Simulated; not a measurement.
## Angle-resolved view of bilayer T-NbTe2

How far below the vacuum do the levels of bilayer T-NbTe2 lie, and where along the normal do they sit? The plain 1×1 cell leaves out the charge-density wave that the real sheet forms. Spin–orbit coupling is left out of the bands unless a step names it.

Calculated with an electronic-structure code; DFT, LDA, plane-wave PAW, default files, scalar-relativistic.

This is a report of a sequence of runs, with most program output left out.

### 1. Set-up

It takes space group P-3m1 (No. 164, trigonal). Conventional cell: a = 3.720 Å, b = 3.720 Å, c = 7.148 Å, α = 90.00°, β = 90.00°, γ = 120.00°. Te has 3 Nb at 2.81 Å nearest. Nb has 6 Te at 2.81 Å nearest. Farther neighbours and most contacts between anions are not listed.

### 2. The crystal that the slab is cut from

The crystal itself, as given and without relaxation, is the reference for what the surface changes.

File input.yaml:

```yaml
crystal:
  lattice:
    - [3.7204640793, 0.0, 0.0]
    - [-1.8602320396, 3.2220164065, 0.0]
    - [0.0, 0.0, 7.1482664684]
  atoms:
    - { symbol: Te, position: [0.3333333333, 0.6666666667, 0.25436777] }
    - { symbol: Te, position: [0.6666666667, 0.3333333333, 0.74563223] }
    - { symbol: Nb, position: [0.0, 0.0, 0.0] }
kpoints:
  mp_grid: { grid: [12, 12, 6] }
scf:
  occupations: { method: fermi_dirac, width: 0.05 }
  n_extra_bands: 12
hamiltonian:
  xc: lda
  pseudopotentials: { kind: paw }
output:
  forces: true
  stress: true
  efg: { contact_densities: true }
  dos:
    projected: true
    de: 0.05
    e_range: [-30, 12]
    nscf_kmesh: { grid: [18, 18, 8] }
```

On the command line:

```sh
> dft run input.yaml --threads 4 --pin off --max-ram 12288MiB --backend cpu --events-out ev --progress --plain --runs-dir out
```

Run time: 5.9 s. Hardware: 4 threads of Intel Xeon 6975P-C (Granite Rapids), shared host; peak memory 0.69 GiB; 22 s of CPU time.

This step gave:

```
free energy                                    : -18098.1814 eV
energy at zero smearing                        : -18098.1713 eV
smearing term TS                               : 0.02025 eV
Fermi energy                                   : 10.34 eV
symmetry operations                            : 12
pressure                                       : -5.015 GPa
zero of energy                                 : Fermi level
share of occupied states in no projected shell : 0.0093 of the occupied states in the window
DOS at the Fermi level                         : 2.323 states/eV/cell
```

The DOS has structure finer than the step of the table below, so its rows give means over 1 eV, whole bins alone (the curve runs from -14.0 to 9.57 eV). Peaks (eV: height): total -4.1: 4.88, -2.1: 5.72, 1.3: 5.49, 1.7: 5.58; Te 5p -4.1: 3.64, -3.1: 2.91, -2.1: 3.04, 1.2: 1.61; Nb 4d -2.1: 2.50, 0.1: 1.66, 1.4: 3.86, 1.7: 4.50; Te 5s -10.6: 4.01; Nb 5s -12.2: 0.216, -4.5: 0.211, 1.7: 0.208, 5.9: 0.426.

* holds the states left over by the projection beside any projected weight of its own. DOS against E, zero at the Fermi level; means over each step; values in states/eV/cell:

```
E (eV)    total   Te 5p   Nb 4d    Te 5s    Nb 5s   Nb 5p*    Te 4d
   -13  0.00742  4.0e-5  1.9e-5  0.00459  0.00276        0   5.0e-8
   -12    0.768  0.0245  0.0103    0.552    0.177  0.00357   3.5e-5
   -11     3.22  0.0741   0.285     2.73    0.112   0.0195   1.8e-4
   -10        0       0       0        0        0        0        0
    -9        0       0       0        0        0        0        0
    -8        0       0       0        0        0        0        0
    -7        0       0       0        0        0        0        0
    -6        0       0       0        0        0        0        0
    -5     1.08   0.708   0.223   0.0290    0.115  0.00784   3.9e-4
    -4     2.56    1.85   0.502   0.0721    0.105   0.0342   7.3e-4
    -3     3.29    2.06    1.03    0.100   0.0515   0.0496  0.00136
    -2     3.43    2.15    1.12   0.0785   0.0222   0.0591  0.00157
    -1     1.63   0.974   0.586   0.0290  0.00969   0.0329   6.1e-4
     0     1.80   0.554    1.18   0.0203   0.0119   0.0337   8.7e-4
     1     2.94   0.952    1.89   0.0213   0.0284   0.0490   5.9e-4
     2     1.90   0.428    1.32   0.0276   0.0515   0.0724   6.0e-4
     3     2.54    1.04    1.10   0.0777   0.0784    0.247  0.00141
     4    0.966   0.330   0.339   0.0400   0.0679    0.188   3.3e-4
     5     1.35   0.173   0.107   0.0479    0.274    0.750   3.1e-4
     6     2.19   0.209  0.0715   0.0711    0.388     1.46   3.1e-4
     7     2.22   0.105  0.0467   0.0295    0.139     1.90   1.1e-4
     8     2.85  0.0723  0.0356   0.0121   0.0745     2.65   8.4e-5
     9     2.91  0.0527  0.0272  0.00916   0.0586     2.76   6.6e-5
```

Maxima picked by a test of local sharpness, so broad peaks and shoulders can be missing; peaks within 0.45 eV of a curve's cut are left out. Valence peaks, by row:

```
photon energy (eV)  binding energy (eV)  height (% of the maximum within 13 eV)  main shell  its share (%)
              21.2                 4.15                                   70.08       Te 5p           53.7
              21.2                 3.05                                   83.19       Nb 4d           62.1
              21.2                 2.15                                     100       Nb 4d          67.78
              21.2                  1.1                                    41.4       Nb 4d          65.42
              21.2                  0.2                                   61.95       Nb 4d          86.77
               150                10.85                                     100       Te 5s          83.23
               150                 4.15                                    60.2       Te 5p          51.41
               150                 3.05                                   71.41       Nb 4d          59.15
               150                 2.15                                   84.07       Nb 4d          65.92
               150                  0.2                                   51.32       Nb 4d          85.63
               250                10.85                                   89.83       Te 5s          76.69
               250                 4.15                                   67.81       Nb 4d          50.01
               250                 3.05                                   83.35       Nb 4d          64.96
               250                 2.15                                     100       Nb 4d          71.04
               250                  1.1                                    41.2       Nb 4d           68.9
               250                  0.2                                   63.81       Nb 4d          88.29
              1487                10.85                                     100       Te 5s          89.82
              1487                 4.15                                   71.56       Te 5p          76.16
              1487                 3.05                                   71.71       Te 5p          63.48
              1487                 2.15                                    78.7       Te 5p          59.15
              1487                 0.25                                   36.37       Nb 4d           63.7
              5415                10.85                                     100       Te 5s          97.09
              5415                 4.15                                   46.14       Te 5p          88.89
              5415                 3.05                                   41.41       Te 5p          82.72
              5415                 2.15                                   42.04       Te 5p          83.31
              5415                  0.3                                   13.69       Te 5p          69.79
```

The spectra weight each projected shell by its atomic cross section (Dirac–Hartree–Slater) and angular factor, for unpolarised light with the analyser at 60° from the beam. Broadening, on top of any smearing of the DOS itself: a Gaussian of 0.3 eV and a Lorentzian of 0.05 eV plus 0 times the binding energy (full widths), Fermi edge at 300 K. Curves are cut 10 eV under the photon energy, above any shell that the free atom's threshold puts out of reach, or at the lower edge of the window: 11.2 eV at 21.2 eV, 14.1 eV at 150 eV, 14.1 eV at 250 eV, 14.1 eV at 1486.7 eV and 14.1 eV at 5414.7 eV. Dipole terms alone, which is rough above 3 keV; no background, satellites or final-state effects.

How the area divides among the shells (%):

```
shell  21.2 eV  150 eV  250 eV  1486.7 eV  5414.7 eV
Te 5s      0.2    25.7    19.5       27.7       43.1
Te 5p     35.7    26.1    24.4       45.9       49.7
Nb 5s      0.0     1.3     0.9        1.1        1.6
Nb 4d     64.0    46.8    55.0       24.9        5.5
```

Cross sections used, in Mb an electron:

```
shell  21.2 eV  150 eV  250 eV  1486.7 eV  5414.7 eV
Te 5s    0.034   0.027   0.014     8.4e-4     7.4e-5
Te 5p      1.4   0.013  0.0081     6.2e-4     3.9e-5
Nb 5s    0.024  0.0080  0.0038     2.0e-4     1.6e-5
Nb 4d      5.1   0.044   0.034     6.5e-4     8.3e-6
```

At this lattice the functional leaves a pressure of -5.0 GPa, which narrows the bands against the functional's own equilibrium. At the Fermi level the DOS is 2.32 states/eV a cell, and on the broadened curves Nb 4d holds 69 % of the total there.

### 3. Relaxation

System of this step: NbTe2. The cell holds 6 atoms: 4 Te and 2 Nb. Its edges and angles: a = 3.720 Å, b = 3.720 Å, c = 25.785 Å, α = 90.0°, β = 90.0°, γ = 120.0°. It derives from NbTe2. How the cell was made: sheets cut from a layered crystal; 2 sheets. Regions: L1, 1 atom (1 Te); L2, 1 atom (1 Nb); L3, 1 atom (1 Te); rest, 3 atoms (2 Te and 1 Nb). Vacuum lies along c.

The cut or typed positions aren't at rest, and spectra shift with geometry, so the relaxation comes first. A dispersion term is on, which sets the spacing of the sheets. Its parameters are those fitted for PBE, a rough choice beside LDA, which binds strongly by itself.

File input.yaml:

```yaml
crystal:
  lattice:
    - [3.720464079, 0.0, 0.0]
    - [-1.86023204, 3.222016407, 0.0]
    - [0.0, 0.0, 25.7848436703]
  atoms:
    - { symbol: Te, position: [0.333333333, 0.666666667, 0.709131454] }
    - { symbol: Nb, position: [0.0, 0.0, 0.638613725] }
    - { symbol: Te, position: [0.666666667, 0.333333333, 0.568095997] }
    - { symbol: Te, position: [0.333333333, 0.666666667, 0.431904003] }
    - { symbol: Nb, position: [0.0, 0.0, 0.361386275] }
    - { symbol: Te, position: [0.666666667, 0.333333333, 0.290868546] }
kpoints:
  mp_grid: { grid: [12, 12, 1] }
scf:
  occupations: { method: fermi_dirac, width: 0.05 }
  n_extra_bands: 8
hamiltonian:
  xc: lda
  pseudopotentials: { kind: paw }
  dispersion: d3bj
output:
  forces: true
  write_potential: true
  volumetric_format: []
relax:
  f_tol: 0.03
  max_steps: 45
```

Run time: 12 s. Hardware: 4 threads; peak memory 0.85 GiB.

Relaxation path:

```
step  energy less that of the first step (eV)  largest force component (eV/Å)
   1                                   0.0000                          0.5276
   2                                  -0.0479                          0.8129
   3                                  -0.2258                          0.1938
   4                                  -0.3238                          0.1030
   5                                  -0.3303                          0.0450
   6                                  -0.3310                          0.0122
```

The run keeps the 12 symmetry operations that it works with, so distortions that break them were not tested.

The atoms that moved most (Å):

```
atom     dx     dy      dz  length
 Te1  0.000  0.000  -0.540   0.540
 Te6  0.000  0.000   0.540   0.540
 Nb5  0.000  0.000   0.498   0.498
 Nb2  0.000  0.000  -0.498   0.498
 Te3  0.000  0.000  -0.419   0.419
 Te4  0.000  0.000   0.419   0.419
```

Final coordinates:

```xyz
6
Lattice="3.7205 0.0000 0.0000 -1.8602 3.2220 0.0000 0.0000 0.0000 25.7848" Properties=species:S:1:pos:R:3
Te    0.0000    2.1480   17.7452
Nb    0.0000    0.0000   15.9685
Te    1.8602    1.0740   14.2289
Te    0.0000    2.1480   11.5559
Nb    0.0000    0.0000    9.8163
Te    1.8602    1.0740    8.0397
```

This step gave:

```
free energy               : -36199.1193 eV
energy at zero smearing   : -36199.0993 eV
smearing term TS          : 0.03989 eV
Fermi energy              : 3.565 eV
work function, upper face : 4.926 eV
work function, lower face : 4.926 eV
```

Moves this large partly reflect the lattice, which isn't this functional's own: the parent crystal stands at -5.0 GPa.

### 4. Bands by layer

The main run: bands along the zone's path, each state's share in the top and middle regions, the DOS and the planar potential.

File input.yaml:

```yaml
crystal:
  lattice:
    - [3.7204640794, 3.0e-10, 0.0]
    - [-1.86023204, 3.2220164065, 0.0]
    - [0.0, 0.0, 25.7848436703]
  atoms:
    - { symbol: Te, position: [0.3333333333, 0.6666666667, 0.6882023776] }
    - { symbol: Nb, position: [0.0, 0.0, 0.6192983146] }
    - { symbol: Te, position: [0.6666666667, 0.3333333333, 0.5518323159] }
    - { symbol: Te, position: [0.3333333333, 0.6666666667, 0.4481676841] }
    - { symbol: Nb, position: [0.0, 0.0, 0.3807016854] }
    - { symbol: Te, position: [0.6666666667, 0.3333333333, 0.3117976224] }
kpoints:
  mp_grid: { grid: [12, 12, 1] }
scf:
  occupations: { method: fermi_dirac, width: 0.05 }
  n_extra_bands: 10
hamiltonian:
  xc: lda
  pseudopotentials: { kind: paw }
output:
  forces: true
  write_potential: true
  volumetric_format: []
  efg: { contact_densities: true }
  dos:
    projected: true
    de: 0.05
    e_range: [-30, 12]
    method: { smearing: { sigma: 0.15, scheme: gaussian } }
  eigenstates:
    kpoints:
      - [0.33333333, 0.33333333, 0.0]
      - [0.31666667, 0.31666667, 0.0]
      - [0.3, 0.3, 0.0]
      - [0.28333333, 0.28333333, 0.0]
      - [0.26666667, 0.26666667, 0.0]
      - [0.25, 0.25, 0.0]
      # [... 40 more points ...]
      - [0.36666667, 0.26666667, 0.0]
      - [0.35, 0.3, 0.0]
    e_range: [-8.0, 4.0]
    unfold:
      supercell_matrix: [[1, 0, 0], [0, 1, 0], [0, 0, 1]]
      layers:
        axis: 3
        edges: [0.156668, 0.414434, 0.414534, 0.585465, 0.585565, 0.843332]
```

Wall time 7.1 s (4 threads); peak memory 1 GiB.

Numbers from this step:

```
free energy                                    : -36196.2743 eV
energy at zero smearing                        : -36196.2543 eV
smearing term TS                               : 0.03988 eV
share of occupied states in no projected shell : 0.0097 of the occupied states in the window
DOS at the Fermi level                         : 4.666 states/eV/cell
```

A(k,E), total over k along the path and E. Zero: Fermi level.

Ten even steps from '0' (0.0 eV⁻¹) to '9' (7.3 eV⁻¹), each cell a mean:
```
232001234442124543234444443342
222334442200000222210000023322
001122221000000000001122211000
344444212221012344445444456543
864333456655555544443333333468
345542111125653110000000002332
000023443346974322100000132100
000000012366367543433333310000
000000223552224456665555100000
000014335510001432233333530000
012432564222122242321000144310
875456434457985455455544435578
456864343232123323333455677654
123333422200000222432222223321
543344432210001123333222211245
443332100011111000122222233344
444432221000000012223210001344
000000001121112210000333343200
000000000000000000000001100000
000000000000000000000000000000
000000000000000000000000000000
000000000000000000000000000000
```
Columns: k along the path (Å⁻¹) from 0 to 2.66; rows upwards: E (eV) from -7.7 to 3.28.

A(k,E), top over k along the path and E. Zero: Fermi level.

Values in eV⁻¹, 12 rows by 16 columns, each cell a mean:
```
0.92 0.56 0.55 0.97 1.05 0.75 0.29 0.56 0.98 0.84 0.77 0.71 0.69 0.87 1.04 0.96
0.45 1.01 1.11 0.73 0.52 0.33 0.10 0.20 0.48 0.67 0.66 0.85 0.99 0.99 0.78 0.42
2.18 1.51 1.02 1.10 1.14 1.11 1.09 1.12 1.10 1.08 1.12 1.02 0.95 0.97 1.39 2.14
0.20 0.52 0.85 0.88 0.85 1.08 2.20 1.58 0.80 0.46 0.22 0.14 0.15 0.59 0.62 0.25
0.06 0.07 0.11 0.45 0.93 1.54 0.73 1.22 1.42 1.45 1.44 1.29 1.19 0.30 0.08 0.06
0.18 0.47 0.75 1.16 1.26 0.64 0.36 0.50 0.93 0.67 0.58 0.57 0.62 1.04 0.56 0.19
1.71 1.69 1.59 1.01 0.97 1.21 1.62 1.41 1.04 1.10 1.08 1.25 1.22 1.30 1.67 1.70
0.91 0.82 0.99 1.23 0.80 0.35 0.11 0.19 0.61 1.04 1.07 0.70 0.59 0.53 0.67 0.91
1.13 0.93 0.69 0.39 0.28 0.40 0.42 0.41 0.33 0.33 0.56 0.63 0.68 0.71 0.79 1.10
0.12 0.16 0.08 0.11 0.25 0.30 0.30 0.30 0.29 0.20 0.17 0.40 0.44 0.44 0.37 0.14
0.02 0.02 0.02 0.02 0.02 0.03 0.04 0.03 0.02 0.02 0.02 0.03 0.05 0.04 0.03 0.02
0.01 0.01 0.01 0.01 0.01 0.01 0.01 0.01 0.01 0.01 0.01 0.01 0.01 0.01 0.01 0.01
```
Columns: k along the path (Å⁻¹) from 0 to 2.66; rows upwards: E (eV) from -7.7 to 3.28.

A(k,E), middle over k along the path and E. Zero: Fermi level.

Values in eV⁻¹, 12 rows by 16 columns, each cell a mean:
```
0.38 0.37 0.41 0.70 0.81 0.62 0.24 0.46 0.80 0.55 0.45 0.50 0.55 0.66 0.65 0.41
0.14 0.27 0.38 0.35 0.36 0.33 0.11 0.23 0.34 0.33 0.24 0.23 0.21 0.21 0.19 0.14
0.66 0.52 0.43 0.56 0.75 1.07 1.59 1.31 0.84 0.60 0.43 0.21 0.10 0.15 0.38 0.63
0.07 0.20 0.33 0.34 0.44 0.68 1.31 1.02 0.57 0.42 0.20 0.12 0.13 0.48 0.31 0.09
0.03 0.04 0.09 0.37 0.61 1.03 0.37 0.76 0.87 0.88 1.04 1.14 1.13 0.23 0.05 0.03
0.14 0.47 0.71 0.90 1.16 0.56 0.24 0.37 0.91 0.60 0.45 0.37 0.40 0.78 0.43 0.16
1.52 1.20 1.38 1.19 0.96 0.86 1.04 0.92 0.86 1.17 1.22 1.25 1.11 1.13 1.21 1.52
0.51 0.96 0.70 0.76 0.47 0.19 0.06 0.11 0.34 0.59 0.46 0.54 0.66 0.75 1.06 0.52
1.94 1.24 1.30 0.75 0.19 0.16 0.16 0.16 0.15 0.46 0.94 0.39 0.43 0.46 0.64 1.84
0.43 0.61 0.22 0.21 0.40 0.39 0.37 0.38 0.41 0.34 0.40 1.08 1.05 1.09 1.11 0.51
0.04 0.04 0.03 0.02 0.02 0.03 0.04 0.04 0.02 0.02 0.03 0.06 0.13 0.10 0.05 0.04
0.02 0.01 0.01 0.01 0.01 0.01 0.01 0.01 0.01 0.01 0.01 0.02 0.02 0.02 0.02 0.02
```
Columns: k along the path (Å⁻¹) from 0 to 2.66; rows upwards: E (eV) from -7.7 to 3.28.

Peaks of A(k,E) at the labelled points: for each region the eleven nearest the zero at most, each over 6 % of that point's highest, and the highest may be left out; weight and spread sum the levels within three half widths or 0.3 eV, so near peaks share levels. Peaks of the spectral function, the first 40 of 78 rows:

```
point  weight on  E (eV)  A (1/eV)  weight near the peak  rms spread of levels (eV)
    K      total   -4.78      9.61                     3                      0.012
    K      total   -4.12     9.783                     3                       0.01
    K      total   -3.22     3.751                     1                          0
    K      total   -2.68       8.5                     5                      0.113
    K      total   -2.48     9.153                     5                      0.113
    K      total     0.9     10.95                     4                      0.044
    K      total     1.4     6.891                     2                          0
    K      total     2.8     6.514                     2                          0
    K        top   -4.78      1.38                 0.407                      0.012
    K        top   -4.12     4.221                 1.317                      0.009
    K        top   -3.22     1.458                 0.396                          0
    K        top   -2.68     2.819                 1.704                      0.116
    K        top   -2.46     3.268                 1.704                      0.116
    K        top     0.9     4.793                 1.754                      0.044
    K        top    1.38      2.95                 0.855                          0
    K        top     2.8     2.757                 0.847                          0
    K     middle   -4.78     6.843                 2.184                      0.012
    K     middle   -4.14     1.349                 0.366                      0.006
    K     middle   -3.22     0.835                 0.207                          0
    K     middle   -2.68     2.858                  1.59                      0.103
    K     middle   -2.54     2.996                  1.59                      0.103
    K     middle    0.88     1.368                 0.489                      0.043
    K     middle     1.4     0.989                  0.29                          0
    K     middle     2.8     0.997                 0.304                          0
    Γ      total   -5.66     3.208                     1                          0
    Γ      total   -4.36     3.249                     1                          0
    Γ      total   -2.44     14.16                     5                      0.036
    Γ      total   -0.92     3.536                     1                          0
    Γ      total   -0.08     15.51                     5                      0.023
    Γ      total    0.54     7.413                     2                          0
    Γ      total    0.88     7.929                     3                      0.078
    Γ        top   -5.66     0.978                 0.304                          0
    Γ        top   -4.36     1.378                 0.426                          0
    Γ        top   -2.44     5.357                 1.894                      0.036
    Γ        top   -0.92      1.43                 0.406                          0
    Γ        top   -0.08     6.618                 2.142                      0.023
    Γ        top    0.54     2.004                 0.516                          0
    Γ        top    0.88     2.284                 0.824                      0.075
    Γ     middle   -5.66     1.249                 0.392                          0
    Γ     middle   -4.36     0.493                 0.148                          0
```

(Continued in part 2 of 3.)

[Logs are printed without paths, hosts, clocks, repeated set-up lines and the standing remarks that a program may print on its own settings, such as how far it seeks lower states.]

[Hosts, paths, dates, database ids (printed as entryN), source tags and the programs' standing remarks are cut or masked in the printed files.]

[Maps of the electrostatic potential energy from the program leave out the sawtooth potential of an applied field or a dipole correction, so their vacuum need not be flat; work functions include it.]
